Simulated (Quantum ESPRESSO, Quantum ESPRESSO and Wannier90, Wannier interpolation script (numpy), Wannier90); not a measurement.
**Strain and the Hall conductivities of Ag**

How sensitive is the Hall response of Ag to the lattice?

Calculated with Quantum ESPRESSO and Wannier90; PBE, plane waves, spinors with spin–orbit coupling; Wannier interpolation.

**1. Starting point**

It takes space group Fm-3m (No. 225, cubic). The conventional cell has a = 4.085 Å, b = 4.085 Å, c = 4.085 Å, α = 90.00°, β = 90.00°, γ = 90.00°. Nearest to Ag lie 12 Ag at 2.89 Å.

Structure file:

```cif
data_structure
_symmetry_space_group_name_H-M 'Fm-3m'
_symmetry_Int_Tables_number 225
_cell_length_a 4.0855
_cell_length_b 4.0855
_cell_length_c 4.0855
_cell_angle_alpha 90.000
_cell_angle_beta 90.000
_cell_angle_gamma 90.000
_cell_volume 68.19
loop_
_atom_site_label
_atom_site_type_symbol
_atom_site_symmetry_multiplicity
_atom_site_Wyckoff_symbol
_atom_site_fract_x
_atom_site_fract_y
_atom_site_fract_z
_atom_site_occupancy
Ag1 Ag 4 a 0.00000 0.00000 0.00000 1
```

The cell is taken from the Crystallography Open Database. 

**2. The state with spin–orbit coupling, Quantum ESPRESSO**

Without spin–orbit coupling the spin Hall conductivity of a non-magnetic crystal vanishes, so the run uses two-component states. It also sets the energy scale for the windows of the Wannier step.

The input, scf.in:

```
&control
  calculation = 'scf', prefix = 'w', outdir = './tmp', pseudo_dir = './pseudo'
/
&system
  ibrav = 0, nat = 1, ntyp = 1
  ecutwfc = 70
  occupations = 'smearing', smearing = 'fd', degauss = 0.003675
  nbnd = 29
  noncolin = .true., lspinorb = .true.
/
&electrons
  conv_thr = 1e-09, mixing_beta = 0.4, mixing_mode = 'plain', electron_maxstep = 100
/
CELL_PARAMETERS angstrom
 0.00000000 2.04275000 2.04275000
 2.04275000 0.00000000 2.04275000
 2.04275000 2.04275000 0.00000000
ATOMIC_SPECIES
 Ag 1.0 Ag.upf
ATOMIC_POSITIONS crystal
 Ag 0.00000000 0.00000000 0.00000000
K_POINTS automatic
 9 9 9 0 0 0
```

Launch:

```sh
$ OMP_NUM_THREADS=1 mpirun -n 4 pw.x -nk 4 -in scf.in > scf.out
```

The log of the run:

```text
[excerpt: banner, timings and solver notes left out]
Program PWSCF v.7.5 starts
     bravais-lattice index     =            0
     lattice parameter (alat)  =       5.4592  a.u.
     unit-cell volume          =     115.0462 (a.u.)^3
     number of atoms/cell      =            1
     number of atomic types    =            1
     number of electrons       =        19.00
     number of Kohn-Sham states=           29
[...]
Called by electrons:
     Called by c_bands:
     Called by *egterg:
     Called by h_psi:
                                        0.00s GPU  (     445 calls)
     General routines
     Parallel routines
=------------------------------------------------------------------------------=
   JOB DONE.
=------------------------------------------------------------------------------=
=------------------------------------------------------------------------------=
   JOB DONE.
=------------------------------------------------------------------------------=
[key lines of the parts left out:]
!    total energy              =    -310.00700184 Ry
the Fermi energy is    17.7581 ev
convergence has been achieved in  14 iterations
```

The job ended after 12 s (4 MPI ranks of Arm Neoverse V2, shared host; 47 s of CPU time).

Read from the output:

| Property | Result |
| --- | --- |
| Fermi energy | 17.76 eV |

The run, held to time reversal, converged; its Fermi energy lies at 17.76 eV on this program's zero.

**3. Non-self-consistent run**

This interface needs every point of a uniform mesh, without symmetry, and many empty states for the outer window.

The input, nscf.in:

```
&control
  calculation = 'nscf', prefix = 'w', outdir = './tmp', pseudo_dir = './pseudo', verbosity = 'low'
/
&system
  ibrav = 0, nat = 1, ntyp = 1
  ecutwfc = 70
  occupations = 'smearing', smearing = 'fd', degauss = 0.003675
  nbnd = 46
  noncolin = .true., lspinorb = .true.
  nosym = .true., noinv = .true.
/
&electrons
  conv_thr = 1e-09, mixing_beta = 0.4, mixing_mode = 'plain', electron_maxstep = 100, diago_full_acc = .true.
/
CELL_PARAMETERS angstrom
 0.00000000 2.04275000 2.04275000
 2.04275000 0.00000000 2.04275000
 2.04275000 2.04275000 0.00000000
ATOMIC_SPECIES
 Ag 1.0 Ag.upf
ATOMIC_POSITIONS crystal
 Ag 0.00000000 0.00000000 0.00000000
K_POINTS crystal
216
 0.0000000000 0.0000000000 0.0000000000 0.00462963
 0.0000000000 0.0000000000 0.1666666667 0.00462963
 0.0000000000 0.0000000000 0.3333333333 0.00462963
 ... (the rest of the uniform mesh)
```

Launch:

```sh
$ OMP_NUM_THREADS=1 mpirun -n 4 pw.x -nk 4 -in nscf.in > nscf.out
```

The log of the run:

```text
[excerpt: banner, timings and solver notes left out]
[banner, memory and clock lines left out]
     bravais-lattice index     =            0
     lattice parameter (alat)  =       5.4592  a.u.
     unit-cell volume          =     115.0462 (a.u.)^3
     number of atoms/cell      =            1
     number of atomic types    =            1
     number of electrons       =        19.00
     number of Kohn-Sham states=           46
     kinetic-energy cutoff     =      70.0000  Ry
     charge density cutoff     =     280.0000  Ry
[...]
Dense  grid:     9185 G-vectors     FFT dimensions: (  30,  30,  30)
     The potential is recalculated from file :
     ./tmp/w.save/charge-density
     Starting wfcs are   20 randomized atomic wfcs +   26 random wfcs
     Band Structure Calculation
     End of band structure calculation
     Number of k-points >= 100: set verbosity='high' to print the bands.
     the Fermi energy is    17.2958 ev
     (compare with:    17.7581 eV, computed in scf)
     XML data file, pseudopotentials, collected wavefunctions
                                        0.00s GPU  (    1525 calls)
                                        0.00s GPU  (    1525 calls)
```

Wall time 49 s (4 MPI ranks); 3.3 min of CPU time.

**4. Overlaps, projections and spin matrices**

Overlaps between neighbouring points give spreads and the position operator; the spin matrices serve the spin current.

The input, pw2wan.in:

```
&inputpp
  outdir = './tmp', prefix = 'w', seedname = 'w'
  write_mmn = .true., write_amn = .true., write_spn = .true., spn_formatted = .true.
/
```

Launch:

```sh
$ OMP_NUM_THREADS=1 mpirun -n 4 pw2wannier90.x -in pw2wan.in > pw2wannier90.out
```

The log of the run:

```text
[excerpt: banner, timings and solver notes left out]
[banner, memory and clock lines left out]
     Reading nscf_save data
     ./tmp/w.save/
     IMPORTANT: XC functional enforced from input :
     Exchange-correlation= PBE
                           (   1   4   3   4   0   0   0)
     Any further DFT definition will be discarded
     Please, verify this is what you really want
     Reading collected, re-writing distributed wavefunctions
      Spin CASE ( non-collinear )
  Wannier mode is: standalone
  -----------------
  *** Reading nnkp
  -----------------
[...]
0.000000    0.000000    0.000000  1  1  1    1.000000
[... cut ...]
  *** Compute  A projections
  Number of local k points =      216
  AMN calculated
  ---------------
  *** Compute  M
  ---------------
  Number of local k points =      216
  MMN calculated
  ------------------
  *** Compute  Spin
  ------------------
  Number of local k points =      216
  SPIN calculated
  *** Orbital terms are not computed
  *** SHC terms are not computed
  ----------------
  *** Write bands
  ----------------
  *** Plot info is not printed
  *** Parity info is not printed
  ------------
  *** Stop pp
  ------------
     Internal routines:
     Internal routines:
```

The job ended after 18 s (4 MPI ranks; 71 s of CPU time).

**5. Subspace and localisation**

Wannier90 first disentangles the subspace, then fixes the gauge.

The input, w.win:

```
num_wann = 18
num_bands = 38
exclude_bands = 1-8
dis_win_max = 51.84
dis_froz_max = 20.76
dis_num_iter = 200
dis_conv_tol = 1e-7
dis_mix_ratio = 0.8
num_iter = 200
conv_tol = 1e-6
conv_window = 4
num_print_cycles = 50
guiding_centres = true
spinors = true
spn_formatted = true
write_u_matrices = true
begin projections
f=0.000000,0.000000,0.000000:s;p;d
end projections
begin unit_cell_cart
ang
 0.00000000 2.04275000 2.04275000
 2.04275000 0.00000000 2.04275000
 2.04275000 2.04275000 0.00000000
end unit_cell_cart
begin atoms_frac
Ag 0.00000000 0.00000000 0.00000000
end atoms_frac
mp_grid = 6 6 6
begin kpoints
 0.0000000000 0.0000000000 0.0000000000
 0.0000000000 0.0000000000 0.1666666667
 0.0000000000 0.0000000000 0.3333333333
 ... (the rest of the uniform mesh)
end kpoints
```

Launch:

```sh
$ OMP_NUM_THREADS=1 mpirun -n 4 wannier90.x w > wannier90.out
```

The log of the run:

```text
[excerpt: banners, tables of k-points and intermediate centres left out]
                                    SYSTEM
                                    ------
                              Lattice Vectors (Ang)
                    a_1     0.000000   2.042750   2.042750
                    a_2     2.042750   0.000000   2.042750
                    a_3     2.042750   2.042750   0.000000
                   Unit Cell Volume:      17.04809  (Ang^3)
                        Reciprocal-Space Vectors (Ang^-1)
                    b_1    -1.537923   1.537923   1.537923
[...]
 All done: wannier90 exiting
```

Numbers from this step:

```yaml
gauge_invariant_spread: 13.83 Å²
diagonal_spread: 1.85e-4 Å²
off_diagonal_spread: 8.717 Å²
total_spread: 22.55 Å²
```

Interpolated by postw90 (geninterp) along a path through the zone, the model misses the run's bands near the Fermi energy by 45 meV r.m.s. (94 meV at most).

**6. Berry-phase sums**

The spin Berry curvature peaks sharply where spin–orbit coupling splits states near the Fermi energy, so the sum is repeated on finer meshes, and a temperature smooths the occupation step.

A script takes Wannier90's subspace and gauge as they are, with no iterations of its own, and reads the exact spin matrices. Pairs of states closer than 0.02 eV are damped in the spin and orbital sums (the key broadening serves the optics alone). Meshes are rounded to multiples of the Wannier mesh, and the results are averaged over the point group, which imposes its zeros and equalities. 

The input, berry.in:

```
seed = w
model = wannier90
reduce_mesh = true
fermi_energy = 17.75808
temperature = 300
threads = 4
electrons = 11
meshes = 42 42 42  90 90 90  132 132 132
outer_window = 9.47 51.84
frozen_window = 9.47 20.76
broadening = 0.1
```

Launch:

```sh
$ python berry.py berry.in
```

The log of the run:

```text
Wannier interpolation of Berry-phase quantities

 bands 38, functions 18, k-points 216 (6 6 6), neighbours 8
 states in the outer window: 24 to 36; frozen: 10 to 12
 subspace: Omega_I = 13.8342 A^2 [...]; least singular value of the projections 2.26e-01; [...]; share on the trial orbitals 0.9906
 total spread 22.5517 A^2
   n      centre (A)                     spread (A^2)
   1    0.0000    0.0000    0.0000     1.7410
   2    0.0000    0.0000    0.0000     1.7410
   3    0.0000    0.0000    0.0000     2.1419
   4    0.0000    0.0000    0.0000     2.1419
   5    0.0000    0.0000    0.0000     2.1419
   6    0.0000    0.0000    0.0000     2.1419
[...]
sums are averaged over 96 operations of the point group (48 with time reversal)
 Fermi level of the model for 11 electrons at 300 K: 17.4930 eV (-265 meV from the typed one)
 model ready after 3 s

 anomalous Hall conductivity at the Fermi level (S/cm)
   mesh            T = 0: yz          zx          xy    |  T: yz          zx          xy       seconds   points summed
   42   42   42          0.0         0.0         0.0  |         0.0         0.0         0.0       9.4     74088
   90   90   90          0.0         0.0         0.0  |         0.0         0.0         0.0       3.5     25920
  132  132  132          0.0         0.0         0.0  |         0.0         0.0         0.0       9.4     70848
 mesh 42 42 42: spin Hall z:xy x:yz y:zx      56.9      56.9      56.9; orbital    -534.3    -534.3    -534.3; Nernst   0.000   0.000   0.000
 mesh 90 90 90: spin Hall z:xy x:yz y:zx      56.9      56.9      56.9; orbital    -534.2    -534.2    -534.2; Nernst   0.000   0.000   0.000
 mesh 132 132 132: spin Hall z:xy x:yz y:zx      56.9      56.9      56.9; orbital    -534.4    -534.4    -534.4; Nernst   0.000   0.000   0.000
 largest part removed by the averaging on the shifted mesh 42 42 42 (noise of model and mesh): ahc 0, shc 0, ohc 1

 at the Fermi level, T = 300 K: states below 11.000, density of states 0.269 /eV a cell
[...]
plasma energies xx yy zz (eV):    9.067    9.067    9.067
[...]
spin Hall conductivity ((hbar/e) S/cm); rows current, columns field
   x         0.0        0.0        0.0
             0.0        0.0       56.9
             0.0      -56.9        0.0
   y         0.0        0.0      -56.9
             0.0        0.0        0.0
            56.9        0.0        0.0
   z         0.0       56.9        0.0
           -56.9        0.0        0.0
             0.0        0.0        0.0
 orbital (atom-centred) Hall conductivity ((hbar/e) S/cm); rows current, columns field
   x         0.0        0.0        0.0
             0.0        0.0     -534.4
             0.0      534.4        0.0
   y         0.0        0.0      534.4
             0.0        0.0        0.0
          -534.4        0.0        0.0
   z         0.0     -534.4        0.0
           534.4        0.0        0.0
             0.0        0.0        0.0
[...]
done after 25 s
```

It took 26 s on 4 threads; peak memory 0.26 GiB; 96 s of CPU time.

The model's Fermi energy had to move by over 0.25 eV to hold the electrons, so its sums are not taken as properties.

This step gave:

- least singular value of the projections: 0.2256
- miss along the path near the Fermi energy, r.m.s.: 0.0453 eV
- miss along the path near the Fermi energy, largest: 0.0938 eV

**7. Self-consistent run, Quantum ESPRESSO**

The cell is changed (axial strain +0.080, counted from the unstrained cell), and the chain is run anew.

The cell differs from the one that the last finished run ended in (a 2.889 → 2.955 Å, b 2.889 → 2.955 Å, c 2.889 → 2.780 Å, α 60.0 → 61.9°, β 60.0 → 61.9°, γ 60.0 → 56.1°).

Edit scf.in of step 2 so:

```diff
@@ -14,5 +14,5 @@
 CELL_PARAMETERS angstrom
- 0.00000000 2.04275000 2.04275000
- 2.04275000 0.00000000 2.04275000
- 2.04275000 2.04275000 0.00000000
+ 0.00000000 1.96563710 2.20617000
+ 1.96563710 0.00000000 2.20617000
+ 1.96563710 1.96563710 0.00000000
 ATOMIC_SPECIES
```

Launch:

```sh
$ OMP_NUM_THREADS=1 mpirun -n 4 pw.x -nk 4 -in scf.in > scf.out
```

The log of the run:

```text
[excerpt: banner, timings and solver notes left out]
[banner, memory and clock lines left out]
     bravais-lattice index     =            0
     lattice parameter (alat)  =       5.5838  a.u.
     unit-cell volume          =     115.0462 (a.u.)^3
     number of atoms/cell      =            1
     number of atomic types    =            1
     number of electrons       =        19.00
     number of Kohn-Sham states=           29
[...]
The total energy is F=E-TS. E is the sum of the following terms:
     one-electron contribution =    -120.35432785 Ry
     hartree contribution      =      70.99605053 Ry
     xc contribution           =     -46.34255349 Ry
     ewald contribution        =    -214.30317225 Ry
     convergence has been achieved in  12 iterations
     XML data file, charge density, pseudopotentials, collected wavefunctions
                                        0.00s GPU  (     743 calls)
                                        0.00s GPU  (     743 calls)
[key lines of the parts left out:]
!    total energy              =    -310.00433169 Ry
the Fermi energy is    17.7805 ev
```

Elapsed: 19 s, on 4 MPI ranks; 78 s of CPU time.

This step gave:

```yaml
fermi_energy: 17.78 eV
```

The run, held to time reversal, converged; its Fermi energy lies at 17.78 eV on this program's zero.

**8. Subspace and localisation**

Wannier90 is run for this member, with up to 200 localisation steps.

Edit w.win of step 5 so:

```diff
@@ -3,4 +3,4 @@
 exclude_bands = 1-8
-dis_win_max = 51.84
-dis_froz_max = 20.76
+dis_win_max = 53.92
+dis_froz_max = 20.78
 dis_num_iter = 200
@@ -21,5 +21,5 @@
 ang
- 0.00000000 2.04275000 2.04275000
- 2.04275000 0.00000000 2.04275000
- 2.04275000 2.04275000 0.00000000
+ 0.00000000 1.96563710 2.20617000
+ 1.96563710 0.00000000 2.20617000
+ 1.96563710 1.96563710 0.00000000
 end unit_cell_cart
```

Launch:

```sh
$ OMP_NUM_THREADS=1 mpirun -n 4 wannier90.x w > wannier90.out
```

The log of the run:

```text
[excerpt: banners, tables of k-points and intermediate centres left out]
                                    SYSTEM
                                    ------
                              Lattice Vectors (Ang)
                    a_1     0.000000   1.965637   2.206170
                    a_2     1.965637   0.000000   2.206170
                    a_3     1.965637   1.965637   0.000000
                   Unit Cell Volume:      17.04809  (Ang^3)
                        Reciprocal-Space Vectors (Ang^-1)
                    b_1    -1.598257   1.598257   1.424003
[...]
 All done: wannier90 exiting
```

Read from the output:

| Property | Result |
| --- | --- |
| gauge-invariant spread | 13.14 Å² |
| diagonal spread | 9.88e-5 Å² |
| off-diagonal spread | 8.235 Å² |
| total spread | 21.38 Å² |

Interpolated by postw90 (geninterp) along a path through the zone, the model misses the run's bands near the Fermi energy by 27 meV r.m.s. (76 meV at most).

(Continued in part 2 of 2.)

[Logs and program files are shortened in this print: banners, set-up blocks, solver, clock and traceback lines can be left out without a mark of their own.]

[Logs are printed without paths, hosts, clocks, repeated set-up lines and the standing remarks that a program may print on its own settings, such as how far it seeks lower states.]

[Hosts, paths, dates, database ids (printed as entryN), source tags and the programs' standing remarks are cut or masked in the printed files.]

[Where a cell is said to come from a database of computed structures, the database is the Materials Project.]

[Lattice constants of own cells that a recipe calls measured were typed without a cited source.]
